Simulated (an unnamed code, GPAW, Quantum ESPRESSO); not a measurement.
# Trilayer ABC graphene: surface electronic structure, part 3 of 6

How far below the vacuum do the levels of trilayer ABC graphene lie, and where along the normal do they sit?

From the literature, measured:
- Work function, 3 ML region: 4.45 eV (threshold X-PEEM, erfc fit, Schottky corrected; furnace (CCS) grown on 6H-SiC(000-1), 3 ML region; local micron-scale region on SiC; graphene electron-doped by interface charge transfer; Schottky-corrected threshold). “Microscopic correlation between chemical and electronic states in epitaxial graphene on SiC(000-1)”, 2011, arxiv:1104.1359.

unnamed code, Quantum ESPRESSO 7.5 and GPAW 26.7.0; DFT, LDA, plane-wave PAW, default files, scalar-relativistic (the session's first sound run).

So far, work function, upper face (eV): step 3 (relaxing the atoms) 4.60.

### 4. Bands by layer (continued)

The broadened DOS, unweighted empty DOS by E, zero at the Fermi level; read off at these points:

```csv
E (eV),"broadened DOS, unweighted empty DOS (states/eV/cell)"
-0.93,0
-0.72,2.8e-5
-0.53,5.2e-4
-0.33,0.00419
-0.03,0.0252
0.17,0.0551
0.38,0.123
0.57,0.215
0.78,0.298
0.97,0.461
1.27,0.922
1.48,1.11
1.68,1.18
1.88,1.24
1.98,1.25
2.08,1.23
2.27,1.09
2.58,0.900
2.77,0.882
2.98,0.801
3.17,0.744
3.38,0.756
3.58,0.771
3.88,0.912
4.08,1.04
4.28,1.06
4.47,1.02
4.67,1.05
4.88,1.15
5.17,1.24
5.38,1.20
5.58,1.17
5.78,1.19
5.97,1.25
6.17,1.36
6.47,1.55
6.67,1.63
6.88,1.59
7.08,1.58
```

Recipe: projected DOS times atomic cross section and asymmetry factor (linear light, 0° from the polarisation), occupied states only, Fermi edge at 77 K, a Lorentzian width of 0.2 eV growing by 0 eV per eV of binding energy, and a resolution of 0.45 eV. Each atom is damped by exp[−depth/(λ cos θ)], θ = 45° from the normal, λ from the universal curve. Curves are cut 10 eV under the photon energy, above any shell that the free atom's threshold puts out of reach, or at the lower edge of the window: 11.2 eV at 21.2 eV, 21.4 eV at 60 eV, 21.4 eV at 100 eV, 21.4 eV at 1486.7 eV and 21.4 eV at 9251.7 eV. Matrix elements of the solid and inelastic losses aren't modelled, nor non-dipole terms, which matter above 3 keV.

Share of each shell in the spectrum's area (%), by photon energy:

```csv
shell,21.2 eV,60 eV,100 eV,1486.7 eV,9251.7 eV
C 2s,2.0,28.7,45.1,95.4,99.4
C 2p,98.0,71.3,54.9,4.6,0.6
```

Regions along c: top from 12.4 to 18.0 Å, middle from 9.3 to 12.4 Å.

States with weight above 0.08 nearest the zero at K of the zone, within the window kept, -8.0 to 4.0 eV (levels that the program groups as degenerate share a row):

```csv
E (eV),"weight, total","weight, top","weight, middle"
-0.56,2.00,0.48,1.04
-0.02,1.00,0.49,0.02
0.02,1.00,0.49,0.01
0.55,2.00,0.54,0.93
```

States with weight above 0.08 nearest the zero at Γ of the zone, within the window kept, -8.0 to 4.0 eV (levels that the program groups as degenerate share a row):

```csv
E (eV),"weight, total","weight, top","weight, middle"
-7.71,1.00,0.49,0.02
-6.57,1.00,0.26,0.47
-3.00,2.00,0.36,1.27
-2.98,2.00,1.00,0.00
-2.97,2.00,0.64,0.73
3.72,1.00,0.40,0.06
3.96,1.00,0.42,0.01
```

States with weight above 0.08 nearest the zero at M of the zone, within the window kept, -8.0 to 4.0 eV (levels that the program groups as degenerate share a row):

```csv
E (eV),"weight, total","weight, top","weight, middle"
-6.45,1.00,0.22,0.56
-6.40,1.00,0.50,0.00
-6.36,1.00,0.28,0.44
-2.84,1.00,0.22,0.56
-2.46,1.00,0.48,0.04
-2.01,1.00,0.30,0.40
1.34,1.00,0.30,0.40
1.83,1.00,0.48,0.05
2.07,1.00,0.22,0.56
```

The largest force component on a free atom is 0.063 eV/Å. The relaxation held a dispersion term that this run leaves out, so the two needn't agree; the term doesn't enter the levels. At the Fermi level the DOS is 0.08 states/eV a cell, a small value.

### 5. Quantum ESPRESSO: self-consistent run

This step: DFT, LDA, plane waves, ultrasoft GBRV pseudopotentials, scalar-relativistic (Quantum ESPRESSO 7.5).

The main run's cell is run in Quantum ESPRESSO, with other potentials, to see which digits hang on the program.

Contents of scf.in:

```
&control
  calculation = 'scf'
  prefix = 'pes'
  outdir = './tmp'
  pseudo_dir = './pp'
  tprnfor = .true.
/
&system
  ibrav = 0
  nat = 6
  ntyp = 1
  ecutwfc = 40.0
  ecutrho = 200.0
  occupations = 'smearing'
  nbnd = 20
  smearing = 'fd'
  degauss = 0.00367
/
&electrons
  conv_thr = 6e-09
  mixing_beta = 0.3
  electron_maxstep = 120
  mixing_mode = 'local-TF'
/
ATOMIC_SPECIES
C 12.0110 c_lda_v1.2.uspp.F.UPF
CELL_PARAMETERS angstrom
 2.456057423 -0.000000000 0.000000000
 -1.228028711 2.127008121 0.000000000
 0.000000000 0.000000000 21.747575083
ATOMIC_POSITIONS crystal
C 0.000000000 0.000000000 0.641603810
C 0.333333333 0.666666667 0.641538898
C 0.333333333 0.666666667 0.500070773
C 0.666666667 0.333333333 0.499929227
C 0.666666667 0.333333333 0.358461102
C -0.000000000 -0.000000000 0.358396190
K_POINTS automatic
18 18 1 0 0 0
```

On the command line:

```console
$ OMP_NUM_THREADS=1 mpirun -n 4 pw.x -nk 4 -in scf.in > scf.out
```

Numbers of over 12 decimals in the logs are rounded to 6 here.

Output:

```text
Program PWSCF v.7.5 starts

     This program is part of the open-source Quantum ESPRESSO suite
     for quantum simulation of materials; please cite
         "P. Giannozzi et al., J. Phys.:Condens. Matter 21 395502 (2009);
         "P. Giannozzi et al., J. Phys.:Condens. Matter 29 465901 (2017);
         "P. Giannozzi et al., J. Chem. Phys. 152 154105 (2020);
          URL
     in publications or presentations arising from this work. More details at

     Parallel version (MPI & OpenMP), running on       4 processor cores
     Number of MPI processes:                 4
     Threads/MPI process:                     1

     MPI processes distributed on     1 nodes
     125138 MiB available memory on the printing compute node when the environment starts

     Current dimensions of program PWSCF are:
     Max number of different atomic species (ntypx) = 10
     Max number of k-points (npk) =  40000
     Max angular momentum in pseudopotentials (lmaxx) =  4
     Message from routine setup:
     using ibrav=0 with symmetry is DISCOURAGED, use correct ibrav instead

     K-points division:     npool     =       4
     Subspace diagonalization in iterative solution of the eigenvalue problem:
     a serial algorithm will be used

     G-vector sticks info
     --------------------
     sticks:   dense  smooth     PW     G-vecs:    dense   smooth      PW
     Sum         301     241     85                36713    26313    4931

     Using Slab Decomposition

     bravais-lattice index     =            0
     lattice parameter (alat)  =       4.6413  a.u.
     unit-cell volume          =     766.6817 (a.u.)^3
     number of atoms/cell      =            6
     number of atomic types    =            1
     number of electrons       =        24.00
     number of Kohn-Sham states=           20
     kinetic-energy cutoff     =      40.0000  Ry
     charge density cutoff     =     200.0000  Ry
     scf convergence threshold =      6.0E-09
     mixing beta               =       0.3000
     number of iterations used =            8  local-TF  mixing
     Exchange-correlation= SLA  PZ   NOGX NOGC
                           (   1   1   0   0   0   0   0)

     celldm(1)=   4.641276  celldm(2)=   0.000000  celldm(3)=   0.000000
     celldm(4)=   0.000000  celldm(5)=   0.000000  celldm(6)=   0.000000

     crystal axes: (cart. coord. in units of alat)
               a(1) = (   1.000000  -0.000000   0.000000 )
               a(2) = (  -0.500000   0.866025   0.000000 )
               a(3) = (   0.000000   0.000000   8.854669 )

     reciprocal axes: (cart. coord. in units 2 pi/alat)
               b(1) = (  1.000000  0.577350 -0.000000 )
               b(2) = (  0.000000  1.154701 -0.000000 )
               b(3) = ( -0.000000 -0.000000  0.112935 )

     PseudoPot. # 1 for C  read from file:
     ./pp/c_lda_v1.2.uspp.F.UPF
     Pseudo is Ultrasoft + core correction, Zval =  4.0
     Generated by new atomic code, or converted to UPF format
     Using radial grid of  721 points,  4 beta functions with:
                l(1) =   0
                l(2) =   0
                l(3) =   1
                l(4) =   1
     Q(r) pseudized with  8 coefficients,  rinner =    1.100   1.100   1.100

     atomic species   valence    mass     pseudopotential
     C                 4.00    12.01100     C ( 1.00)

     12 Sym. Ops., with inversion, found

   Cartesian axes

     site n.     atom                  positions (alat units)
         1        C      tau(   1) = (   0.0000000   0.0000000   5.6811893  )
         2        C      tau(   2) = (  -0.0000000   0.5773503   5.6806145  )
         3        C      tau(   3) = (  -0.0000000   0.5773503   4.4279611  )
         4        C      tau(   4) = (   0.5000000   0.2886751   4.4267077  )
         5        C      tau(   5) = (   0.5000000   0.2886751   3.1740543  )
         6        C      tau(   6) = (   0.0000000   0.0000000   3.1734796  )

     number of k points=    37  Fermi-Dirac smearing, width (Ry)=  0.0037
                       cart. coord. in units 2pi/alat
        k(    1) = (   0.0000000   0.0000000   0.0000000), wk =   0.0061728
        k(    2) = (   0.0000000   0.0641500   0.0000000), wk =   0.0370370
        k(    3) = (   0.0000000   0.1283001   0.0000000), wk =   0.0370370
        k(    4) = (   0.0000000   0.1924501   0.0000000), wk =   0.0370370
        k(    5) = (   0.0000000   0.2566001   0.0000000), wk =   0.0370370
        k(    6) = (   0.0000000   0.3207501   0.0000000), wk =   0.0370370
        k(    7) = (   0.0000000   0.3849002   0.0000000), wk =   0.0370370
        k(    8) = (   0.0000000   0.4490502   0.0000000), wk =   0.0370370
        k(    9) = (   0.0000000   0.5132002   0.0000000), wk =   0.0370370
        k(   10) = (   0.0000000  -0.5773503   0.0000000), wk =   0.0185185
        k(   11) = (   0.0555556   0.0962250   0.0000000), wk =   0.0370370
        k(   12) = (   0.0555556   0.1603751   0.0000000), wk =   0.0740741
        k(   13) = (   0.0555556   0.2245251   0.0000000), wk =   0.0740741
        k(   14) = (   0.0555556   0.2886751   0.0000000), wk =   0.0740741
        k(   15) = (   0.0555556   0.3528252   0.0000000), wk =   0.0740741
        k(   16) = (   0.0555556   0.4169752   0.0000000), wk =   0.0740741
[...]
k(   30) = (   0.1666667   0.5452753   0.0000000), wk =   0.0740741
        k(   31) = (   0.2222222   0.3849002   0.0000000), wk =   0.0370370
        k(   32) = (   0.2222222   0.4490502   0.0000000), wk =   0.0740741
        k(   33) = (   0.2222222   0.5132002   0.0000000), wk =   0.0740741
        k(   34) = (   0.2222222   0.5773503   0.0000000), wk =   0.0370370
        k(   35) = (   0.2777778   0.4811252   0.0000000), wk =   0.0370370
        k(   36) = (   0.2777778   0.5452753   0.0000000), wk =   0.0740741
        k(   37) = (   0.3333333   0.5773503   0.0000000), wk =   0.0123457

     Dense  grid:    36713 G-vectors     FFT dimensions: (  24,  24, 192)

     Smooth grid:    26313 G-vectors     FFT dimensions: (  20,  20, 180)

     Initial potential from superposition of free atoms

     starting charge      23.9998, renormalised to      24.0000

     negative rho (up, down):  3.486E-04 0.000E+00
     Starting wfcs are   24 randomized atomic wfcs

     Self-consistent Calculation

     iteration #  1     ecut=    40.00 Ry     beta= 0.30
     Davidson diagonalization with overlap
[...]
ethr =  5.35E-09,  avg # of iterations =  1.7

     negative rho (up, down):  1.078E-04 0.000E+00

     total energy              =     -69.16120739 Ry
     estimated scf accuracy    <       0.00000036 Ry

     iteration # 15     ecut=    40.00 Ry     beta= 0.30
     Davidson diagonalization with overlap
     ethr =  1.48E-09,  avg # of iterations =  2.0

     negative rho (up, down):  1.223E-04 0.000E+00

     total energy              =     -69.16120742 Ry
     estimated scf accuracy    <       0.00000028 Ry

     iteration # 16     ecut=    40.00 Ry     beta= 0.30
     Davidson diagonalization with overlap
     ethr =  1.16E-09,  avg # of iterations =  2.0

     negative rho (up, down):  1.228E-04 0.000E+00

     total energy              =     -69.16120754 Ry
     estimated scf accuracy    <       0.00000002 Ry

     iteration # 17     ecut=    40.00 Ry     beta= 0.30
     Davidson diagonalization with overlap
     ethr =  8.20E-11,  avg # of iterations =  2.0

     negative rho (up, down):  1.247E-04 0.000E+00

     total energy              =     -69.16120756 Ry
     estimated scf accuracy    <          9.3E-09 Ry

     iteration # 18     ecut=    40.00 Ry     beta= 0.30
     Davidson diagonalization with overlap
     ethr =  3.87E-11,  avg # of iterations =  1.9

     negative rho (up, down):  1.273E-04 0.000E+00

     End of self-consistent calculation

          k = 0.0000 0.0000 0.0000 (  3311 PWs)   bands (ev):

   -18.9040 -18.6889 -18.4820  -8.0327  -7.0266  -5.8921  -2.3425  -2.3425
    -2.3226  -2.3226  -2.3111  -2.3111   4.3587   4.6078   5.3738   6.6052
     6.9540   8.7644   9.0044   9.0044

          k = 0.0000 0.0642 0.0000 (  3302 PWs)   bands (ev):

   -18.8301 -18.6159 -18.4099  -7.9424  -6.9386  -5.8075  -2.6395  -2.6137
    -2.5967  -2.5048  -2.4807  -2.4653   4.4569   4.7067   5.4740   6.7044
     7.0423   8.8449   9.0442   9.0759

          k = 0.0000 0.1283 0.0000 (  3298 PWs)   bands (ev):

   -18.6089 -18.3972 -18.1940  -7.6723  -6.6756  -5.5544  -3.4550  -3.4164
    -3.3871  -2.9319  -2.9008  -2.8785   4.7515   5.0033   5.7749   7.0020
     7.3072   9.0052   9.1147   9.1455

          k = 0.0000 0.1925 0.0000 (  3288 PWs)   bands (ev):

   -18.2414 -18.0339 -17.8352  -7.2249  -6.2408  -5.1375  -4.6283  -4.5738
    -4.5290  -3.5026  -3.4655  -3.4374   5.2419   5.4964   6.2763   7.4965
     7.7431   8.9537   9.0831   9.1916

          k = 0.0000 0.2566 0.0000 (  3294 PWs)   bands (ev):

   -17.7294 -17.5278 -17.3353  -6.6056  -6.0049  -5.9340  -5.8737  -5.6403
    -4.5627  -4.1068  -4.0654  -4.0333   5.9257   6.1815   6.9769   8.1570
     8.2736   8.3556   8.6884   8.7972

          k = 0.0000 0.3208 0.0000 (  3288 PWs)   bands (ev):

   -17.0760 -16.8819 -16.6973  -7.4720  -7.3839  -7.3067  -5.8214  -4.8856
    -4.6681  -4.6239  -4.5888  -3.8483   6.6551   6.8265   7.0439   7.2396
     7.5791   7.8759   8.5555   8.7729

          k = 0.0000 0.3849 0.0000 (  3268 PWs)   bands (ev):

   -16.2857 -16.1006 -15.9256  -8.9504  -8.8461  -8.7527  -5.1388  -5.0929
    -5.0560  -4.8920  -3.9994  -3.0249   5.0832   5.5972   6.1276   7.8548
     8.1196   8.3742   8.5985   8.7669

          k = 0.0000 0.4491 0.0000 (  3276 PWs)   bands (ev):

   -15.3663 -15.1922 -15.0285 -10.3863 -10.2674 -10.1595  -5.4912  -5.4437
    -5.4057  -3.8525  -3.0344  -2.1713   3.5628   4.1111   4.7009   8.1520
     8.3951   8.6347   9.1647   9.4461

          k = 0.0000 0.5132 0.0000 (  3272 PWs)   bands (ev):

[...]
8.3090   8.5655  10.5496  10.8659

          k = 0.0000-0.5774 0.0000 (  3292 PWs)   bands (ev):

[...]
8.2758   8.5375  12.0705  12.0935

          k = 0.0556 0.0962 0.0000 (  3301 PWs)   bands (ev):

[...]
7.2194   8.9998   9.1678   9.1692

          k = 0.0556 0.1604 0.0000 (  3297 PWs)   bands (ev):

[...]
7.5733   9.1801   9.2919   9.3536

          k = 0.0556 0.2245 0.0000 (  3292 PWs)   bands (ev):

[...]
8.0902   8.9442   9.0943   9.2989

          k = 0.0556 0.2887 0.0000 (  3296 PWs)   bands (ev):

[...]
7.8416   8.1832   8.6634   8.7741

          k = 0.0556 0.3528 0.0000 (  3272 PWs)   bands (ev):

[...]
7.6723   8.4668   8.7621   9.0003

          k = 0.0556 0.4170 0.0000 (  3282 PWs)   bands (ev):

[...]
8.5342   8.7812   8.9285   9.0531

          k = 0.0556 0.4811 0.0000 (  3289 PWs)   bands (ev):

[...]
k = 0.1667 0.5453 0.0000 (  3262 PWs)   bands (ev):

[...]
10.7190  11.0747  11.8047  11.8492

          k = 0.2222 0.3849 0.0000 (  3291 PWs)   bands (ev):

[...]
9.2433  10.1593  10.8996  11.2495

          k = 0.2222 0.4491 0.0000 (  3260 PWs)   bands (ev):

[...]
10.3506  11.2284  11.6509  11.9139

          k = 0.2222 0.5132 0.0000 (  3237 PWs)   bands (ev):

[...]
11.4660  11.5514  11.7957  12.0585

          k = 0.2222 0.5774 0.0000 (  3232 PWs)   bands (ev):

   -12.7206 -12.6427 -12.5662 -11.8549 -11.7910 -11.7631  -8.6533  -8.5670
    -8.4911  -1.0962  -0.7428  -0.2897   1.8131   1.9245   2.0014  11.3645
    11.4186  11.7453  12.1066  12.5813

          k = 0.2778 0.4811 0.0000 (  3247 PWs)   bands (ev):

   -13.6097 -13.4590 -13.3196 -10.5140 -10.4475 -10.3910  -9.0925  -9.0383
    -9.0054  -1.8190  -1.1257  -0.4126   2.0826   2.4636   2.8201  11.0450
    11.3610  11.4641  11.6909  12.6907

          k = 0.2778 0.5453 0.0000 (  3229 PWs)   bands (ev):

   -12.6309 -12.5048 -12.3924 -11.3566 -11.2743 -11.1998  -9.5457  -9.4768
    -9.4164  -0.7938  -0.2917   0.2173   1.2963   1.6072   1.9064  11.1035
    11.2391  11.3658  12.6713  13.0902

          k = 0.3333 0.5774 0.0000 (  3213 PWs)   bands (ev):

   -11.8219 -11.8219 -11.7138 -11.7080 -11.6257 -11.6257  -9.9769  -9.9657
    -9.9657   0.1140   0.1140   0.6516   0.6993   1.2227   1.2227  11.0419
    11.0859  11.0860  13.3403  13.3975

     the Fermi energy is     0.6755 ev

!    total energy              =     -69.16120757 Ry
     estimated scf accuracy    <          5.6E-10 Ry
     smearing contrib. (-TS)   =      -0.00006064 Ry
     internal energy E=F+TS    =     -69.16114693 Ry

     The total energy is F=E-TS. E is the sum of the following terms:
     one-electron contribution =    -946.56764129 Ry
     hartree contribution      =     479.64020676 Ry
     xc contribution           =     -21.72680017 Ry
     ewald contribution        =     419.49308777 Ry

     convergence has been achieved in  18 iterations

     negative rho (up, down):  1.273E-04 0.000E+00

     Forces acting on atoms (cartesian axes, Ry/au):

     atom    1 type  1   force =    -0.00000000   -0.00000000    0.00243159
     atom    2 type  1   force =     0.00000000    0.00000000    0.00249740
     atom    3 type  1   force =     0.00000000    0.00000000   -0.00019010
     atom    4 type  1   force =     0.00000000    0.00000000    0.00019010
     atom    5 type  1   force =    -0.00000000   -0.00000000   -0.00249740
     atom    6 type  1   force =     0.00000000   -0.00000000   -0.00243159

     Total force =     0.004937     Total SCF correction =     0.000035

     XML data file, charge density, pseudopotentials, collected wavefunctions

     Called by init_run:

     Called by electrons:

     Called by c_bands:

     Called by *egterg:

     Called by h_psi:

     General routines

     Parallel routines

=------------------------------------------------------------------------------=
   JOB DONE.
=------------------------------------------------------------------------------=
```

Numbers from this step:

```yaml
free_energy: -940.9862 eV
fermi_energy: 0.6755 eV
```

[end of part 3 of 6]

[Logs are printed without paths, hosts, clocks, repeated set-up lines and the standing remarks that a program may print on its own settings, such as how far it seeks lower states.]

[Hosts, paths, dates, database ids (printed as entryN), source tags and the programs' standing remarks are cut or masked in the printed files.]

[Maps of the electrostatic potential energy from the unnamed code leave out the sawtooth potential of an applied field or a dipole correction, so their vacuum need not be flat; work functions include it.]
